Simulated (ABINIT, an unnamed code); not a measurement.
# Cu2WS4 (P-42m): bands and cutoff in G0W0 with ABINIT

What does each rung of G0W0 on Cu2WS4 (P-42m) cost, and what does it buy?

Method: LDA and many-body steps on it, plane waves, in ABINIT 10.8.3.

In doubt: a PseudoDojo file used here is known to give poor structures and forces, which bears on pressures, cells, forces and phonons.

## Step 1: The starting structure

It takes space group P-42m (No. 111, tetragonal). Conventional cell: a = 5.414 Å, b = 5.414 Å, c = 5.484 Å, α = 90.00°, β = 90.00°, γ = 90.00°. Cu has 4 S at 2.31 Å nearest. W has 4 S at 2.23 Å nearest. Nearest to S lie 1 W at 2.23 Å and 2 Cu at 2.31 Å. Farther neighbours and most contacts between anions are not listed.

The cell and positions are those that the Materials Project relaxed with its own functionals (PBE, PBE+U or r2SCAN), kept fixed. Spin-orbit coupling is left out unless a step names it.

## Step 2: Empty states on the mesh, 2×2×2 mesh, 403 bands

This step: ABINIT 10.8.3; DFT, LDA, plane waves, norm-conserving pseudopotentials.

The sums over transitions need many empty states on a uniform mesh; this step solves for them.

run.abi

```
acell 3*1.0 Angstrom
rprim 
  5.414008660000 0.000000000000 0.000000000000
  0.000000000000 5.414008660000 0.000000000000
  0.000000000000 0.000000000000 5.483928590000
ntypat 3
znucl 29 74 16
natom 7
typat 1 1 2 3 3 3 3
xred 
  0.000000000000 0.500000000000 0.000000000000
  0.500000000000 0.000000000000 0.000000000000
  0.000000000000 0.000000000000 0.000000000000
  0.238152940000 0.761847060000 0.235190380000
  0.761847060000 0.761847060000 0.764809620000
  0.238152940000 0.238152940000 0.764809620000
  0.761847060000 0.238152940000 0.235190380000
pp_dirpath "pseudos"
pseudos "Cu.upf, W.upf, S.upf"
ecut 38
ngkpt 2 2 2
nshiftk 1
shiftk 0 0 0
kptopt 1
chksymbreak 0
iscf -2
irdden 1
istwfk *1
nband 403
nbdbuf 36
tolwfr 1e-09
nstep 60
prtvol 0
indata_prefix "in"
outdata_prefix "out"
tmpdata_prefix "tmp"
```

Command:

```console
$ OMP_NUM_THREADS=1 mpirun -n 4 abinit run.abi > log
```

Numbers of over 12 decimals in the logs are rounded to 6 here.

The log of the run:

```text
.Version 10.8.3 of ABINIT. v10.8.2 released Aug 2026.

 Symmetries : space group P-4 2 m (#111); Bravais tP (primitive tetrag.)
[... echo of the input left out ...]
== DATASET  1 ==================================================================
-   mpi_nproc: 4, omp_nthreads: 1 (-1 if OMP is not activated)

--- !DatasetInfo
iteration_state: {dtset: 1, }
dimensions: {natom: 7, nkpt: 6, mband: 403, nsppol: 1, nspinor: 1, nspden: 1, mpw: 12168, }
cutoff_energies: {ecut:  38.0, pawecutdg:  -1.0, }
[...]
3.40816    3.41433    3.41433    3.41731    3.44413    3.44428    3.44440    3.45246
   3.45531    3.45533    3.45592    3.46407    3.48025    3.48034    3.49878    3.50003
   3.52530    3.52769    3.54475
 prteigrs : prtvol=0 or 1, do not print more k-points.

== END DATASET(S) ==============================================================
================================================================================

 -outvars: echo values of variables after computation  --------
            nband         403
             nkpt           6
          spgroup         111
 [... the other variables as echoed above ...]

 Calculation completed.
```

Wall time 13 min (4 MPI ranks of Intel Xeon 6975P-C (Granite Rapids), shared host); peak memory 0.88 GiB.

Numbers from this step:

```
gap                                                           : 1.373 eV
k of the valence top                                          : 0.5, 0.5, 0.5
k of the conduction bottom                                    : 0.5, 0, 0
least direct gap                                              : 1.735 eV
k points computed                                             : 6
lowest point of the top converged band, above the valence top : 85.3806 eV
```

On this mesh the gap is 1.373 eV.

The density comes from a self-consistent run that is not shown.

## Step 3: Screening, 2×2×2 mesh, 79 bands, screening to 76.2 eV

The RPA dielectric matrix is built and inverted for each q.

This step: RPA screening on LDA, plane waves, norm-conserving pseudopotentials.

run.abi, as its differences from that of step 2:

```diff
@@ -25,10 +25,11 @@
 chksymbreak 0
-iscf -2
-irdden 1
 istwfk *1
-nband 403
-nbdbuf 36
-tolwfr 1e-09
-nstep 60
-prtvol 0
+occopt 1
+irdwfk 1
+optdriver 3
+nband 79
+ecuteps 2.8
+inclvkb 2
+awtr 1
+symchi 1
 indata_prefix "in"
```

The log of the run:

```text
.Version 10.8.3 of ABINIT. v10.8.2 released Aug 2026.

 Symmetries : space group P-4 2 m (#111); Bravais tP (primitive tetrag.)
[... echo of the input left out ...]
== DATASET  1 ==================================================================
-   mpi_nproc: 4, omp_nthreads: 1 (-1 if OMP is not activated)

--- !DatasetInfo
iteration_state: {dtset: 1, }
dimensions: {natom: 7, nkpt: 6, mband: 79, nsppol: 1, nspinor: 1, nspden: 1, mpw: 12168, }
cutoff_energies: {ecut:  38.0, pawecutdg:  -1.0, }
electrons: {nelect:   7.60000000E+01, charge:   0.00000000E+00, occopt:   1.00000000E+00, tsmear:   1.00000000E-02, }

 SCREENING: Calculation of the susceptibility and dielectric matrices

 Based on a program developped by R.W. Godby, V. Olevano, G. Onida, and L. Reining.
 Incorporated in ABINIT by V. Olevano, G.-M. Rignanese, and M. Torrent.
.Using double precision arithmetic ; gwpc =  8

[... cell and pseudopotentials left out ...]
--------------------------------------------------------------------------------

 ==== K-mesh for the wavefunctions ====
 Number of points in the irreducible wedge :     6
[... list of points left out ...]
 Together with  8 symmetry operations and time-reversal symmetry
 yields     8 points in the full Brillouin Zone.

 ==== Q-mesh for the screening function ====
 Number of points in the irreducible wedge :     6
[... list of points left out ...]
 Together with  8 symmetry operations and time-reversal symmetry
 yields     8 points in the full Brillouin Zone.

 setmesh: FFT mesh size selected  =    36x   36x   40
          total number of points  =        51840

 vcoul_init : cutoff-mode = AUXILIARY_FUNCTION
 q-points for optical limit:   1
     1)      0.000010    0.000020    0.000030

- screening: taking advantage of time-reversal symmetry
- Maximum band index for partially occupied states nbvw = 38
- Remaining bands to be divided among processors   nbcw = 41
- Number of bands treated by each node ~10

 Number of electrons calculated from density =   76.0000; Expected =   76.0000
 average of density, n =  0.070063
 r_s =    1.5048
 omega_plasma =   25.5328 [eV]

 calculating chi0 at frequencies [eV] :
  1    0.000000E+00    0.000000E+00
  2    0.000000E+00    2.553285E+01

--------------------------------------------------------------------------------
  q-point number  1        q = ( 0.000000, 0.000000, 0.000000) [r.l.u.]
--------------------------------------------------------------------------------
[... chi0 elements left out ...]
 For q-point:  0.000010 0.000020 0.000030
  dielectric constant =   4.8890
  dielectric constant without local fields =   7.3026

  Average fulfillment of the sum rule on Im[epsilon] for q-point    1 :     27.52  [%]
[... wings left out ...]
  q-point number  2        q = ( 0.500000, 0.000000, 0.000000) [r.l.u.]
--------------------------------------------------------------------------------
[... chi0 elements left out ...]
  Average fulfillment of the sum rule on Im[epsilon] for q-point    2 :     35.02  [%]

 [... 4 further q-points ...]
```

Run time: 50 s. Hardware: 4 MPI ranks; peak memory 2.1 GiB; 3.3 min of CPU time.

This step gave:

- ε∞ with local fields, on this mesh, along the program's q direction: 4.889
- the same without local fields: 7.303
- plasma frequency: 25.53 eV
- plane waves in the screening matrix: 251

Local fields lower ε∞ by 33 %. On a Γ-centred mesh this coarse the value itself is usually too large, while a short band sum pulls it down.

## Step 4: 79 bands, 76.2 eV

The self-energy is evaluated for the states that the input lists, and the levels follow from it, in one-shot runs by the linearised quasiparticle equation.

This step: G0W0 on LDA, plane waves, norm-conserving pseudopotentials.

run.abi, as its differences from that of step 3:

```diff
@@ -28,8 +28,19 @@
 irdwfk 1
-optdriver 3
+optdriver 4
 nband 79
+gwcalctyp 0
+ecutsigx 38
+symsigma 1
+nkptgw 3
+kptgw 
+  0.5000000000 0.5000000000 0.5000000000
+  0.5000000000 0.0000000000 0.0000000000
+  0.0000000000 0.0000000000 0.0000000000
+bdgw 
+  36 40
+  37 40
+  36 40
 ecuteps 2.8
-inclvkb 2
-awtr 1
-symchi 1
+irdscr 1
+ppmodel 1
 indata_prefix "in"
```

The log of the run:

```text
.Version 10.8.3 of ABINIT. v10.8.2 released Aug 2026.

 Symmetries : space group P-4 2 m (#111); Bravais tP (primitive tetrag.)
[... echo of the input left out ...]
== DATASET  1 ==================================================================
-   mpi_nproc: 4, omp_nthreads: 1 (-1 if OMP is not activated)

--- !DatasetInfo
iteration_state: {dtset: 1, }
dimensions: {natom: 7, nkpt: 6, mband: 79, nsppol: 1, nspinor: 1, nspden: 1, mpw: 12168, }
cutoff_energies: {ecut:  38.0, pawecutdg:  -1.0, }
electrons: {nelect:   7.60000000E+01, charge:   0.00000000E+00, occopt:   1.00000000E+00, tsmear:   1.00000000E-02, }

 SIGMA: Calculation of the GW corrections

 Based on a program developped by R.W. Godby, V. Olevano, G. Onida, and L. Reining.
 Incorporated in ABINIT by V. Olevano, G.-M. Rignanese, and M. Torrent.
.Using double precision arithmetic ; gwpc =  8

[... cell and pseudopotentials left out ...]
--------------------------------------------------------------------------------

 ==== K-mesh for the wavefunctions ====
 Number of points in the irreducible wedge :     6
[... list of points left out ...]
 Together with  8 symmetry operations and time-reversal symmetry
 yields     8 points in the full Brillouin Zone.

 ==== Q-mesh for screening function ====
 Number of points in the irreducible wedge :     6
[... list of points left out ...]
 Together with  8 symmetry operations and time-reversal symmetry
 yields     8 points in the full Brillouin Zone.

 vcoul_init : cutoff-mode = AUXILIARY_FUNCTION
 q-points for optical limit:   1
     1)      0.000010    0.000020    0.000030
 setmesh: FFT mesh size selected  =    60x   60x   60
          total number of points  =       216000

 Number of electrons calculated from density =   76.0000; Expected =   76.0000
 average of density, n =  0.070063
 r_s =    1.5048
 omega_plasma =   25.5328 [eV]

 === KS Band Gaps ===
  >>>> For spin  1
   Minimum direct gap =   1.7352 [eV], located at k-point      :   0.5000  0.0000  0.0000
   Fundamental gap    =   1.3733 [eV], Top of valence bands at :   0.5000  0.5000  0.5000
                                       Bottom of conduction at :   0.5000  0.0000  0.0000
 SIGMA fundamental parameters:
 PLASMON POLE MODEL  1
 number of plane-waves for SigmaX                12149
 number of plane-waves for SigmaC and W            251
 number of plane-waves for wavefunctions         12149
 number of bands                                    79
 number of independent spin polarizations            1
 number of spinorial components                      1
 number of k-points in IBZ                           6
 number of q-points in IBZ                           6
 number of symmetry operations                       8
 number of k-points in BZ                            8
 number of q-points in BZ                            8
 number of frequencies for dSigma/dE                 9
 frequency step for dSigma/dE [eV]                0.25
 number of omega for Sigma on real axis              0
 max omega for Sigma on real axis  [eV]           0.00
 zcut for avoiding poles [eV]                     0.10

 EPSILON^-1 parameters (SCR file):
 dimension of the eps^-1 matrix on file            251
 dimension of the eps^-1 matrix used               251
 number of plane-waves for wavefunctions         12149
 number of bands                                    79
 number of q-points in IBZ                           6
 number of frequencies                               2
 number of real frequencies                          1
 number of imag frequencies                          1

 matrix elements of self-energy operator (all in [eV])

 Perturbative Calculation

--- !SelfEnergy_ee
iteration_state: {dtset: 1, }
kpoint     : [   0.500,    0.500,    0.500, ]
spin       : 1
KS_gap     :    2.184
QP_gap     :    3.819
Delta_QP_KS:    1.635
data: !SigmaeeData |
     Band     E0 <VxcDFT>   SigX SigC(E0)      Z dSigC/dE  Sig(E)    E-E0       E
       36   3.515 -19.428 -23.314   3.946   0.755  -0.325 -19.383   0.045   3.560
       37   3.515 -19.428 -23.314   3.946   0.755  -0.325 -19.383   0.045   3.560
       38   3.524 -21.296 -25.545   4.311   0.750  -0.333 -21.249   0.047   3.570
       39   5.707 -17.164 -13.204  -1.808   0.781  -0.280 -15.483   1.682   7.389
       40   5.717 -15.565 -11.200  -2.120   0.783  -0.277 -13.807   1.757   7.475

--- !SelfEnergy_ee
iteration_state: {dtset: 1, }
kpoint     : [   0.500,    0.000,    0.000, ]
spin       : 1
KS_gap     :    1.735
QP_gap     :    3.297
Delta_QP_KS:    1.561
data: !SigmaeeData |
     Band     E0 <VxcDFT>   SigX SigC(E0)      Z dSigC/dE  Sig(E)    E-E0       E
       37   3.056 -20.041 -24.382   4.366   0.748  -0.337 -20.022   0.019   3.075
[...]
--- !SelfEnergy_ee
iteration_state: {dtset: 1, }
kpoint     : [   0.000,    0.000,    0.000, ]
spin       : 1
KS_gap     :    1.966
QP_gap     :    3.673
Delta_QP_KS:    1.707
data: !SigmaeeData |
     Band     E0 <VxcDFT>   SigX SigC(E0)      Z dSigC/dE  Sig(E)    E-E0       E
[...]
38   3.097 -21.749 -26.254   4.605   0.742  -0.348 -21.675   0.074   3.171
       39   5.063 -17.274 -12.934  -2.066   0.783  -0.278 -15.494   1.780   6.844
       40   5.239 -19.478 -15.276  -1.895   0.778  -0.285 -17.682   1.795   7.034

== END DATASET(S) ==============================================================
================================================================================

 -outvars: echo values of variables after computation  --------
           etotal      0.0000000000E+00
            nband          79
             nkpt           6
          spgroup         111
 [... the other variables as echoed above ...]

 Calculation completed.
```

Wall time 9.6 s (4 MPI ranks); peak memory 1.5 GiB.

This step gave:

```
G0W0 gap on the points computed              : 2.911 eV
starting gap on the mesh                     : 1.373 eV
k of the valence top                         : 0.5, 0.5, 0.5
k of the conduction bottom                   : 0.5, 0, 0
Z at the valence top                         : 0.75
Z at the conduction bottom                   : 0.787
least direct G0W0 gap on the computed points : 3.296 eV
```

The gap on the mesh goes from 1.37 eV to 2.91 eV, a correction of +1.54 eV.

## Step 5: Screening, 2×2×2 mesh, 172 bands, screening to 141.5 eV

This step: RPA screening on LDA, plane waves, norm-conserving pseudopotentials.

run.abi, as its differences from that of step 4:

```diff
@@ -28,19 +28,8 @@
 irdwfk 1
-optdriver 4
-nband 79
-gwcalctyp 0
-ecutsigx 38
-symsigma 1
-nkptgw 3
-kptgw 
-  0.5000000000 0.5000000000 0.5000000000
-  0.5000000000 0.0000000000 0.0000000000
-  0.0000000000 0.0000000000 0.0000000000
-bdgw 
-  36 40
-  37 40
-  36 40
-ecuteps 2.8
-irdscr 1
-ppmodel 1
+optdriver 3
+nband 172
+ecuteps 5.2
+inclvkb 2
+awtr 1
+symchi 1
 indata_prefix "in"
```

The log of the run:

```text
.Version 10.8.3 of ABINIT. v10.8.2 released Aug 2026.

 Symmetries : space group P-4 2 m (#111); Bravais tP (primitive tetrag.)
[... echo of the input left out ...]
== DATASET  1 ==================================================================
-   mpi_nproc: 4, omp_nthreads: 1 (-1 if OMP is not activated)

--- !DatasetInfo
iteration_state: {dtset: 1, }
dimensions: {natom: 7, nkpt: 6, mband: 172, nsppol: 1, nspinor: 1, nspden: 1, mpw: 12168, }
cutoff_energies: {ecut:  38.0, pawecutdg:  -1.0, }
electrons: {nelect:   7.60000000E+01, charge:   0.00000000E+00, occopt:   1.00000000E+00, tsmear:   1.00000000E-02, }

 SCREENING: Calculation of the susceptibility and dielectric matrices

 Based on a program developped by R.W. Godby, V. Olevano, G. Onida, and L. Reining.
 Incorporated in ABINIT by V. Olevano, G.-M. Rignanese, and M. Torrent.
.Using double precision arithmetic ; gwpc =  8

[... cell and pseudopotentials left out ...]
--------------------------------------------------------------------------------

 ==== K-mesh for the wavefunctions ====
 Number of points in the irreducible wedge :     6
[... list of points left out ...]
 Together with  8 symmetry operations and time-reversal symmetry
 yields     8 points in the full Brillouin Zone.

 ==== Q-mesh for the screening function ====
 Number of points in the irreducible wedge :     6
[... list of points left out ...]
 Together with  8 symmetry operations and time-reversal symmetry
 yields     8 points in the full Brillouin Zone.

 setmesh: FFT mesh size selected  =    40x   40x   40
          total number of points  =        64000

 vcoul_init : cutoff-mode = AUXILIARY_FUNCTION
 q-points for optical limit:   1
     1)      0.000010    0.000020    0.000030

- screening: taking advantage of time-reversal symmetry
- Maximum band index for partially occupied states nbvw = 38
- Remaining bands to be divided among processors   nbcw = 134
- Number of bands treated by each node ~33

 Number of electrons calculated from density =   76.0000; Expected =   76.0000
 average of density, n =  0.070063
 r_s =    1.5048
 omega_plasma =   25.5328 [eV]

 calculating chi0 at frequencies [eV] :
  1    0.000000E+00    0.000000E+00
  2    0.000000E+00    2.553285E+01

--------------------------------------------------------------------------------
  q-point number  1        q = ( 0.000000, 0.000000, 0.000000) [r.l.u.]
--------------------------------------------------------------------------------
[... chi0 elements left out ...]
 For q-point:  0.000010 0.000020 0.000030
  dielectric constant =   4.9426
  dielectric constant without local fields =   7.3640

  Average fulfillment of the sum rule on Im[epsilon] for q-point    1 :     45.90  [%]
[... wings left out ...]
  q-point number  2        q = ( 0.500000, 0.000000, 0.000000) [r.l.u.]
--------------------------------------------------------------------------------
[... chi0 elements left out ...]
  Average fulfillment of the sum rule on Im[epsilon] for q-point    2 :     50.32  [%]

 [... 4 further q-points ...]
```

Elapsed: 2.9 min, on 4 MPI ranks; peak memory 3 GiB.

Numbers from this step:

```yaml
eps_infinity_with_local_fields_on_this_mesh_along_the_program_s_q_direction: 4.943
the_same_without_local_fields: 7.364
plasma_frequency: 25.53 eV
plane_waves_in_the_screening_matrix: 619
```

(Part 1 of 2 ends here.)

[Paths, hosts, dates, memory and timing lines, banners, echoed tables and standing remarks are left out of the program output.]

[Logs are printed without paths, hosts, clocks, repeated set-up lines and the standing remarks that a program may print on its own settings, such as how far it seeks lower states.]

[Runs of the session that timed out or met a known fault of the program may be left out.]

[Hosts, paths, dates, database ids (printed as entryN), source tags and the programs' standing remarks are cut or masked in the printed files.]

[G0W0 gaps are taken among the corrected bands and points alone; a level outside them can change the order at an edge.]

[Where the unnamed code stands beside ABINIT at settings called matched, ABINIT's density can come from a denser mesh and the files from another edition; pairs whose starting gaps differed by over 0.03 eV were left out, so agreement reads better than it is.]
